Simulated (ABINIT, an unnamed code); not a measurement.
# TlBr (Fm-3m): G0W0 with ABINIT, start to end, part 3 of 3

Aim: the G0W0 gap of TlBr (Fm-3m) on LDA, step by step.

ABINIT 10.8.3; LDA and many-body steps on it, plane waves. Known limits of the many-body steps: not at the basis limit; exchange with frozen shells missing; no spin-orbit coupling.

So far. Step 4 (Empty states on the mesh, 4×4×4 mesh, 240 bands): On this mesh the gap is 1.960 eV. Step 5 (Screening, 4×4×4 mesh, 232 bands, screening to 217.7 eV): Local fields lower ε∞ by 18 %.

### Step 6. Self-energy, 4×4×4 mesh, 232 bands, screening to 217.7 eV

The self-energy is evaluated for the states that the input lists, and the levels follow from it, in one-shot runs by the linearised quasiparticle equation.

This step: G0W0 on LDA, plane waves, norm-conserving pseudopotentials.

run.abi reads:

```
acell 3*1.0 Angstrom
rprim 
  0.000000000000 3.342041763500 3.342041763500
  3.342041763500 -0.000000000000 3.342041763500
  3.342041763500 3.342041763500 0.000000000000
ntypat 2
znucl 81 35
natom 2
typat 1 2
xred 
  0.000000000000 0.000000000000 0.000000000000
  0.500000000000 0.500000000000 0.500000000000
pp_dirpath "pseudos"
pseudos "Tl.upf, Br.upf"
ecut 27
ngkpt 4 4 4
nshiftk 1
shiftk 0 0 0
kptopt 1
chksymbreak 0
istwfk *1
occopt 1
irdwfk 1
optdriver 4
nband 232
gwcalctyp 0
ecutsigx 27
symsigma 1
nkptgw 2
kptgw 
  0.5000000000 0.0000000000 0.0000000000
  0.0000000000 0.0000000000 0.0000000000
bdgw 
  8 13
  8 13
ecuteps 8
irdscr 1
ppmodel 1
indata_prefix "in"
outdata_prefix "out"
tmpdata_prefix "tmp"
```

The run is started by

```sh
> OMP_NUM_THREADS=1 mpirun -n 4 abinit run.abi > log
```

Numbers of over 12 decimals in the logs are rounded to 6 here.

Output:

```text
.Version 10.8.3 of ABINIT. v10.8.2 released Aug 2026.

 Symmetries : space group Fm -3 m (#225); Bravais cF (face-center cubic)
[... echo of the input left out ...]
== DATASET  1 ==================================================================
-   mpi_nproc: 4, omp_nthreads: 1 (-1 if OMP is not activated)

--- !DatasetInfo
iteration_state: {dtset: 1, }
dimensions: {natom: 2, nkpt: 8, mband: 232, nsppol: 1, nspinor: 1, nspden: 1, mpw: 3389, }
cutoff_energies: {ecut:  27.0, pawecutdg:  -1.0, }
electrons: {nelect:   2.00000000E+01, charge:   0.00000000E+00, occopt:   1.00000000E+00, tsmear:   1.00000000E-02, }

 SIGMA: Calculation of the GW corrections

 Based on a program developped by R.W. Godby, V. Olevano, G. Onida, and L. Reining.
 Incorporated in ABINIT by V. Olevano, G.-M. Rignanese, and M. Torrent.
.Using double precision arithmetic ; gwpc =  8

[... cell and pseudopotentials left out ...]
--------------------------------------------------------------------------------

 ==== K-mesh for the wavefunctions ====
 Number of points in the irreducible wedge :     8
[... list of points left out ...]
 Together with 48 symmetry operations and time-reversal symmetry
 yields    64 points in the full Brillouin Zone.

 ==== Q-mesh for screening function ====
 Number of points in the irreducible wedge :     8
[... list of points left out ...]
 Together with 48 symmetry operations and time-reversal symmetry
 yields    64 points in the full Brillouin Zone.

 vcoul_init : cutoff-mode = AUXILIARY_FUNCTION
 q-points for optical limit:   1
     1)      0.000010    0.000020    0.000030
 setmesh: FFT mesh size selected  =    45x   45x   45
          total number of points  =        91125

 Number of electrons calculated from density =   20.0000; Expected =   20.0000
 average of density, n =  0.039698
 r_s =    1.8185
 omega_plasma =   19.2194 [eV]

 === KS Band Gaps ===
  >>>> For spin  1
   Minimum direct gap =   1.9599 [eV], located at k-point      :   0.5000  0.0000  0.0000
   Fundamental gap    =   1.9599 [eV], Top of valence bands at :   0.5000  0.0000  0.0000
                                       Bottom of conduction at :   0.5000  0.0000  0.0000
 SIGMA fundamental parameters:
 PLASMON POLE MODEL  1
 number of plane-waves for SigmaX                 3383
 number of plane-waves for SigmaC and W            537
 number of plane-waves for wavefunctions          3383
 number of bands                                   232
 number of independent spin polarizations            1
 number of spinorial components                      1
 number of k-points in IBZ                           8
 number of q-points in IBZ                           8
 number of symmetry operations                      48
 number of k-points in BZ                           64
 number of q-points in BZ                           64
 number of frequencies for dSigma/dE                 9
 frequency step for dSigma/dE [eV]                0.25
 number of omega for Sigma on real axis              0
 max omega for Sigma on real axis  [eV]           0.00
 zcut for avoiding poles [eV]                     0.10

 EPSILON^-1 parameters (SCR file):
 dimension of the eps^-1 matrix on file            537
 dimension of the eps^-1 matrix used               537
 number of plane-waves for wavefunctions          3383
 number of bands                                   232
 number of q-points in IBZ                           8
 number of frequencies                               2
 number of real frequencies                          1
 number of imag frequencies                          1

 matrix elements of self-energy operator (all in [eV])

 Perturbative Calculation

--- !SelfEnergy_ee
iteration_state: {dtset: 1, }
kpoint     : [   0.500,    0.000,    0.000, ]
spin       : 1
KS_gap     :    1.960
QP_gap     :    3.438
Delta_QP_KS:    1.478
data: !SigmaeeData |
     Band     E0 <VxcDFT>   SigX SigC(E0)      Z dSigC/dE  Sig(E)    E-E0       E
        8  -0.517 -12.650 -16.233   2.219   0.777  -0.287 -13.710  -1.060  -1.577
        9  -0.517 -12.650 -16.233   2.219   0.777  -0.287 -13.710  -1.060  -1.577
       10   0.887 -13.283 -15.695   1.032   0.790  -0.266 -14.373  -1.090  -0.203
       11   2.847  -8.207  -4.925  -2.811   0.823  -0.215  -7.819   0.388   3.234
       12   4.904  -9.237  -5.683  -2.963   0.814  -0.228  -8.756   0.481   5.385
       13   4.904  -9.237  -5.683  -2.963   0.814  -0.228  -8.756   0.481   5.385

--- !SelfEnergy_ee
iteration_state: {dtset: 1, }
kpoint     : [   0.000,    0.000,    0.000, ]
spin       : 1
KS_gap     :    7.607
QP_gap     :    9.273
Delta_QP_KS:    1.666
data: !SigmaeeData |
     Band     E0 <VxcDFT>   SigX SigC(E0)      Z dSigC/dE  Sig(E)    E-E0       E
        8  -0.676 -12.371 -16.129   2.284   0.773  -0.294 -13.511  -1.139  -1.815
        9  -0.676 -12.371 -16.129   2.284   0.773  -0.294 -13.511  -1.139  -1.815
       10  -0.676 -12.371 -16.129   2.284   0.773  -0.294 -13.511  -1.139  -1.815
       11   6.931 -10.130  -6.056  -3.414   0.798  -0.253  -9.604   0.527   7.457
       12   6.931 -10.130  -6.056  -3.414   0.798  -0.253  -9.604   0.527   7.457
       13   6.931 -10.130  -6.056  -3.414   0.798  -0.253  -9.604   0.527   7.457

== END DATASET(S) ==============================================================
================================================================================

 -outvars: echo values of variables after computation  --------
           etotal      0.0000000000E+00
            nband         232
             nkpt           8
          spgroup         225
 [... the other variables as echoed above ...]

 Calculation completed.
```

This step gave:

```
G0W0 gap on the points computed              : 3.437 eV
starting gap on the mesh                     : 1.960 eV
k of the valence top                         : 0.5, 0, 0
k of the conduction bottom                   : 0.5, 0, 0
Z at the valence top                         : 0.79
Z at the conduction bottom                   : 0.823
least direct G0W0 gap on the computed points : 3.437 eV
```

The gap on the mesh goes from 1.96 eV to 3.44 eV, a correction of +1.48 eV.

Limits: finite bands, cutoff and mesh; exchange with frozen shells missing; no spin-orbit coupling. v1 is the top filled band, c1 the lowest empty one. The levels before and after the correction (eV, zero at the valence-band top of each column):

```csv
,conduction bottom,valence top
Kohn-Sham,1.96,0.00
G0W0,3.44,0.00
```

```csv
,level,energy (eV)
Kohn-Sham,(0.5 0 0) v3-v2,-1.403
Kohn-Sham,(0.5 0 0) v1,0.000
Kohn-Sham,(0.5 0 0) c1,1.960
Kohn-Sham,(0.5 0 0) c2-c3,4.017
G0W0,(0.5 0 0) v3-v2,-1.374
G0W0,(0.5 0 0) v1,0.000
G0W0,(0.5 0 0) c1,3.437
G0W0,(0.5 0 0) c2-c3,5.588
```

### Step 8. Outcome

* LDA gap: 1.96 eV, direct
* G0W0 gap on the mesh: 3.44 eV
* GW settings: 4×4×4 mesh, 232 bands, screening to 217.7 eV, Godby-Needs plasmon pole
* known limits: not at the basis limit; exchange with frozen shells missing; no spin-orbit coupling

**Reading.** G0W0 moves the gap on the mesh from 1.96 eV to 3.44 eV (+1.48 eV), with Z of 0.79 and 0.82 at the edges. Local fields lower the RPA ε∞ on this mesh from 6.29 to 5.18. Only 2 of the mesh's irreducible points were corrected, so a valley elsewhere could overtake. The dearest step here is «screening». Bands and cutoff are finite, so the gap is not at the basis limit. The miss can reach some tenths of an eV and take either sign; the mesh is an error of its own. In the G0W0 run levels were corrected at 2 k points alone, so a gap called «on the mesh» is the least over those, and an edge elsewhere would be missed. Where an edge is built on 6p states of lead, bismuth or thallium, scalar-relativistic gaps usually stand too wide, by a few tenths to over one eV. The norm-conserving file of at least one element keeps a d shell over frozen s and p shells of the same row. Exchange with those shells is missing from the self-energy, an error of 0.3 to 0.9 eV in cases checked, whose sign depends on which edge lies on those atoms. The many-body steps are scalar-relativistic: spin-orbit coupling is not in them.

[Paths, hosts, dates, memory and timing lines, banners, echoed tables and standing remarks are left out of the program output.]

[Logs are printed without paths, hosts, clocks, repeated set-up lines and the standing remarks that a program may print on its own settings, such as how far it seeks lower states.]

[Runs of the session that timed out or met a known fault of the program may be left out.]

[Hosts, paths, dates, database ids (printed as entryN), source tags and the programs' standing remarks are cut or masked in the printed files.]

[G0W0 gaps are taken among the corrected bands and points alone; a level outside them can change the order at an edge.]

[Where the unnamed code stands beside ABINIT at settings called matched, ABINIT's density can come from a denser mesh and the files from another edition; pairs whose starting gaps differed by over 0.03 eV were left out, so agreement reads better than it is.]
